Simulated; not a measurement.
Computed results, one entry a study.

```
! title: Polarisability and absorbance of two-dimensional LaYCl2 (model structure)
! method: DFT, PBE, plane-wave PAW, default files, scalar-relativistic, independent-particle optical response without local fields (and 2 further levels or steps)
! program: unnamed code
! settings of one run: response mesh 18×18×1, line width 0.05 eV, carrier damping 0.05 eV, cutoff 420 eV, Fermi-Dirac occupations, smearing width 0.05 eV, geometry relaxed
! cost: 3 runs, 2.8 min in all on 4 threads of Arm Neoverse V2, shared host (the runs of this entry)
! notes: Values taken over the cell’s volume include its vacuum. The program’s warnings: optics band completion and optics on partly filled bands. Bands touch or overlap by little at this level, so the carriers are few and their weight hangs on smearing, mesh and functional. The Fermi-Dirac width of 0.05 eV acts as an electron temperature of 580 K in the carriers’ term. The carriers’ damping of 0.05 eV is typed, not computed; it shapes the response at the lowest energies. Spin-orbit coupling is left out although heavy atoms are present.
! gap on the path: 0 eV
! strongest absorbance peak: 8.84 eV
! peak absorbance: 14.5 %
CELL_PARAMETERS angstrom
3.86357 0.00000 0.00000
1.93179 3.34595 0.00000
0.00000 0.00000 36.42036
ATOMIC_POSITIONS crystal
La 0.33333 0.33333 0.34428
Y 0.66667 0.66667 0.26151
Cl 0.00000 0.00000 0.21459
Cl 0.00000 0.00000 0.39592
```

[Logs are printed without paths, hosts, clocks, repeated set-up lines and the standing remarks that a program may print on its own settings, such as how far it seeks lower states.]

[Hosts, paths, dates, database ids (printed as entryN), source tags and the programs' standing remarks are cut or masked in the printed files.]
